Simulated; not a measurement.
# Ag_C (0) in a 128-atom cell of C (Fd-3m), part 2 of 2

How does the lattice of C (Fd-3m) respond to Ag_C at charge 0, and which states lie at the filling edge? The model is a cell of 128 host atoms with 1 C taken out and 1 Ag put in.

Plane-wave PAW DFT, PBEsol; relaxation and single points of a defect supercell.

So far: Starting point; Relaxation, PBEsol.

## 3. Levels and charges at this geometry

Level of this step: plane-wave PAW DFT, PBEsol; single point of a neutral defect supercell on the structure relaxed with PBEsol; PAW set soft_1.

The relaxed structure is kept and the sampling changed to a 2×2×2 shifted mesh. This run also reports how far each state near the gap is spread, and the spin density at the nuclei.

The sampling is now a 2×2×2 shifted mesh.

The input, q0_M1.point/input.yaml:

```yaml
crystal:
  checkpoint: "../q0_M1.relax.run"
  host: checkpoint
basis:
  ecutwfc: 420
  xc_grid: 2
hamiltonian:
  xc: pbesol
  pseudopotentials: { kind: paw, paw: { folder: soft_1 }, xc_functional: pbe }
kpoints:
  mp_grid: { grid: [2, 2, 2], shift: [0.5, 0.5, 0.5] }
magnetization:
  spin_polarized: true
  initial_magnetization: 1
  spin_locking: { lock_magnetization: hard }
scf:
  occupations: { method: fermi_dirac, width: 0.01 }
  max_iter: 80
output:
  forces: true
  eigenvalues: true
  charged_corrections:
    epsilon: 5.87
    static_epsilon: 5.87
    defect_position: [0.5, 0.5, 0.5]
  eigenstates: { localisation: true }
  populations: true
  efg: {}
checkpoint:
  read: "../q0_M1.relax.run"
  write: "../q0_M1.point.run"
  compress: false
  write_wavefunctions: false
  write_every: 100000
```

Launch:

```console
> dft run input.yaml --threads 4 --pin off --max-ram 7536MiB --backend cpu --events-out ev --progress --plain --runs-dir out
```

Numbers of over 12 decimals in the logs are rounded to 6 here.

Output:

```text
[...]
Warning: at least one further symmetry operation maps every atom of the structure, as the run holds it, onto an atom to within 3.09e-5 (fractional), and is not used: no operation is sought that the atoms, as the run holds them, miss by more than 2.00e-5, [...]
crystal.checkpoint: the structure is that of <dir>, a `relax` run, at its step 10: its result, under pbesol at a charge of 0 e; 128 atoms read, 0 with a starting moment; crystal.structure_sha256 for this input is
Ag: output.efg is read without spin–orbit coupling, which moves field gradients at and beside such atoms by some per cent and up to a factor of two; PAW files take it under magnetization.noncollinear and magnetization.spin_orbit
[...]
Crystal: 128 atoms, lattice volume = 718.100 Å³
Basis set: ecut = 420 eV, 14163 PW (Γ), exchange–correlation on 144×144×144 points (8 copies of the dense FFT grid, shifted against one another)
Bands: 392, of which v1, the nominal top of the filled ones, is band 264 counted from 1 (263 counted from 0)
Symmetry: 1 space group operations
[...]
k-points: 4 of 8 (time reversal used)
[...]
Stability of the state it starts from, as read at its close in the collinear treatment: not read negative (Ritz values of 1 − χ₀K, real part plus size of imaginary part, from 0.80 to 1.2, by its mixing steps under no symmetry); [...]
Starting moments: Σ|m| = 1 μB on 128 of 128 sites; this step starts from the density that it was given
[...]
iter 1 solved again at ethr=4.10e-5 eV; its pass at ethr=3.10e-3 eV (dr2=2.16e-1 eV) is discarded
[...]
SCF iter  15: F=-38834.644859 eV  HF=-38834.644859 eV  |F-HF|=1.23e-8  |Δ(HF+E_count)|=   2.37e-8  Δρ=3.99e-7 (↑3.13e-7 ↓3.99e-7)  dr2=1.37e-8  dr2_m=1.19e-10  M=1.000 μB ∫|m|=1.205 μB  ethr=1.90e-11  ⟨swp⟩=3.0  Hψ=6392  notcnv=0
SCF 1 converged in 15 iterations: F = -38834.644859 eV  dr2 = 1.37e-8
[...]
SCF converged after 15 iterations
[...]
Magnetization: 1.0000 μB (264.0000 up, 263.0000 down)
Absolute magnetization: 1.2162 μB (∫|ρ↑−ρ↓|, with the PAW one-centre terms)
[...]
Per-site moments (μB) at R_I (Å): [(-4.213649637901764e-5, 0.634272), (9.298074627275522e-5, 0.633964), (6.189782737188512e-5, 0.633712), [... 125 left out ...]
Free energy (F): -38834.644859 eV
[...]
Internal energy: -38834.641430 eV  (E = F + TS)
E sigma→0 (E₀):  -38834.643145 eV
Entropy (-TS):   -0.003429 eV (-0.027 meV/atom)
Fermi energy:    15.829206 (↑ 15.809177, ↓ 15.859820) eV
[...]
--- Forces (eV/Å), atoms counted from 1 ---
  atom   1  C      0.03716518     0.03619531     0.03723023
  atom   2  C     -0.03982198    -0.03917577    -0.02979384
  [... 50 atoms left out ...]
  atom  53  C      0.02756717     0.02866130     0.03530021
  atom  54  C      0.08157991     0.19008653     0.04669905
  atom  55  C     -0.02536197    -0.09293636     0.05504760
  [... 21 atoms left out ...]
  atom  77  C      0.02765422     0.02784377     0.03405533
  atom  78  C      0.19083848     0.08179268     0.04916995
  atom  79  C     -0.09315672    -0.02525022     0.05411150
  [... 4 atoms left out ...]
  atom  84  C      0.35044012     0.35037847     0.24946183
  atom  85  Ag    -0.11727038    -0.11842217    -0.25004707
  atom  86  C     -0.08020220    -0.08145037     0.16174331
  [... 4 atoms left out ...]
  atom  91  C     -0.16318755     0.04876738     0.03374053
  [... 37 atoms left out ...]
  max |Σ_I F_I| component: 5.42e-6 eV/Å
--- PAW observables at the nuclei: V_zz in 10²¹ V/m², potentials from the cell's mean, atoms counted from 1 ---
  [... 104 lines on atoms farther from the defect left out ...]
  atom  53  C  V_zz =    -0.535868   η = 0.2135   by run symmetry: allowed
            electrostatic potential = -419.621732 V   contact ρ = 860.017465 e/Å³   contact ρ_s (e/Å³): all electrons -0.003204, valence -0.000163
  atom  54  C  V_zz =    -1.048760   η = 0.0985   by run symmetry: allowed
[...]
atom  55  C  V_zz =    -0.439419   η = 0.4251   by run symmetry: allowed
[...]
atom  77  C  V_zz =    -0.535559   η = 0.2141   by run symmetry: allowed
[...]
atom  78  C  V_zz =    -1.049253   η = 0.0973   by run symmetry: allowed
[...]
atom  79  C  V_zz =    -0.440153   η = 0.4238   by run symmetry: allowed
[...]
atom  84  C  V_zz =    -1.567998   η = 0.2413   by run symmetry: allowed
[...]
atom  85  Ag V_zz =   -16.230522   η = 0.5944   by run symmetry: allowed
[...]
atom  86  C  V_zz =    -2.239743   η = 0.1313   by run symmetry: allowed
[...]
atom  91  C  V_zz =    -0.426687   η = 0.5760   by run symmetry: allowed
[...]
--- Band table (eV; the first three rows and the last of 8) ---
[...]
[... further k-points left out ...]
--- Löwdin populations: 128 sites ---
  site symbol       q [e]    m [muB]
     0      C      3.9873    -0.0001
     1      C      3.9873     0.0001
  [... 50 atoms left out ...]
    52      C      3.9924    -0.0009
    53      C      4.2070     0.1517
    54      C      3.9944    -0.0044
  [... 21 atoms left out ...]
    76      C      3.9924    -0.0009
    77      C      4.2070     0.1516
    78      C      3.9943    -0.0044
  [... 4 atoms left out ...]
    83      C      4.2242    -0.0529
    84     Ag     17.8163     0.1087
    85      C      4.2533     0.3790
  [... 4 atoms left out ...]
    90      C      4.0009     0.0036
  [... 37 atoms left out ...]
  spilling = 0.003458 (of n_electrons = 527.000000)
```

The job ended after 5.9 min (4 threads of Arm Neoverse V1, shared host; peak memory 5.7 GiB).

Under PBEsol at a 2×2×2 shifted mesh the largest force component on this structure is 0.35 eV/Å, so it isn't at rest in these settings.

From eigenstates.tsv, first k-point; energies on the run's zero. The participation number counts the atoms that a state is spread over, of 128; bands count from 0.

```tsv
spin	band	energy (eV)	occupation	participation	largest share on	share
down	257	12.552	1.00	116.9	C4	0.01
down	258	12.570	1.00	115.4	C10	0.01
down	259	13.009	1.00	120.3	C1	0.01
down	260	13.468	1.00	117.6	C44	0.01
down	261	13.482	1.00	117.8	C42	0.01
down	262	15.849	0.74	8.8	C86	0.22
down	263	16.094	0.00	8.7	C78	0.20
down	264	16.136	0.00	12.8	Ag85	0.18
down	265	18.360	0.00	115.6	C83	0.02
down	266	18.388	0.00	115.3	C46	0.01
down	267	18.428	0.00	116.5	C43	0.02
up	257	12.544	1.00	116.9	C4	0.01
up	258	12.560	1.00	115.4	C10	0.01
up	259	12.994	1.00	118.1	C1	0.01
up	260	13.463	1.00	117.4	C44	0.01
up	261	13.470	1.00	117.0	C42	0.01
up	262	15.490	1.00	7.8	C86	0.29
up	263	15.871	0.00	8.8	C78	0.19
up	264	16.040	0.00	9.2	C84	0.25
up	265	18.353	0.00	115.8	C83	0.02
up	266	18.383	0.00	115.1	C46	0.01
up	267	18.418	0.00	116.9	C43	0.02
```

Löwdin populations of the atoms near the centre, and their excess over far atoms of the same element, which can also hold differences between inequivalent host sites (the log counts sites from 0):

```tsv
atom	distance from the centre (Å)	electrons	excess
Ag85	0.06	17.816	-
C54	1.86	4.207	0.219
C78	1.86	4.207	0.219
C84	1.91	4.224	0.237
C86	1.91	4.253	0.266
C55	2.54	3.994	0.007
C79	2.55	3.994	0.007
C53	2.55	3.992	0.005
```

The largest moments in the atoms' spheres: C86 0.15, Ag85 0.10, C54 0.06, C78 0.06, C84 -0.02, C94 0.02 μB.

Contact couplings A = (2/3) μ0 ge μB gN μN ρs / (2S h), for each element's most abundant magnetic isotope:

```tsv
atom	isotope	distance from the centre (Å)	contact spin density (e/Å³)	A (MHz)
C94	13C	3.91	0.150	25.0
C118	13C	3.91	0.150	25.0
C88	13C	3.92	0.128	21.3
C86	13C	1.91	0.128	21.3
Ag85	107Ag	0.06	-0.733	19.7
C70	13C	3.91	0.0825	13.7
C22	13C	3.90	0.0824	13.7
C87	13C	2.59	-0.0643	-10.7
C54	13C	1.86	0.0583	9.7
C78	13C	1.86	0.0582	9.7
```

## 4. Outcome

```json
{
  "charge": "0",
  "total moment": "1.00 μB, locked in the input",
  "energy gained in the first finished relaxation of this state as set up": "23.67 eV, from the randomly displaced start",
  "largest displacement from the ideal sites": "0.38 Å",
  "neighbours of Ag85": "C 1.88, C 1.88, C 1.90, C 1.90, C 2.52, C 2.52, C 2.52, C 2.52, C 2.57, C 2.57 Å",
  "move of Ag85 off its site": "0.06 Å",
  "states at the filling edge": "filled in part"
}
```

At charge 0 the cell relaxes by 23.67 eV from its start (a figure that depends in part on that start) in its first finished relaxation; after the last one (PBEsol) atoms stand up to 0.38 Å from the ideal sites. place-levels (PBEsol) holds charge 0 at 1 μB, and puts (+1/0) at 1.22 eV and (0/−1) at 2.55 eV above the valence top, with a gap of 4.02 eV. The energy fell by 23.672 eV from the randomly displaced start; against the sites as typed, C86 ends farthest off, by 0.38 Å, once the mean shift is taken out. Under PBEsol at a 2×2×2 shifted mesh, some levels at the filling edge are filled in part, under a smearing of 0.01 eV. Limits: PBEsol makes the gap too small and tends to spread out bound carriers; spin–orbit coupling, which can matter with heavy atoms, is left out; force components of up to 0.35 eV/Å remain in a run at the final settings.

[Logs are printed without paths, hosts, clocks, repeated set-up lines and the standing remarks that a program may print on its own settings, such as how far it seeks lower states.]

[Hosts, paths, dates, database ids (printed as entryN), source tags and the programs' standing remarks are cut or masked in the printed files.]

[A defect's name tells the site on which it was built; relaxed atoms can leave that site.]

[For some hosts the program warned that the k-mesh of the response run may be too coarse for force constants and the static dielectric constant; such warnings are not shown here.]
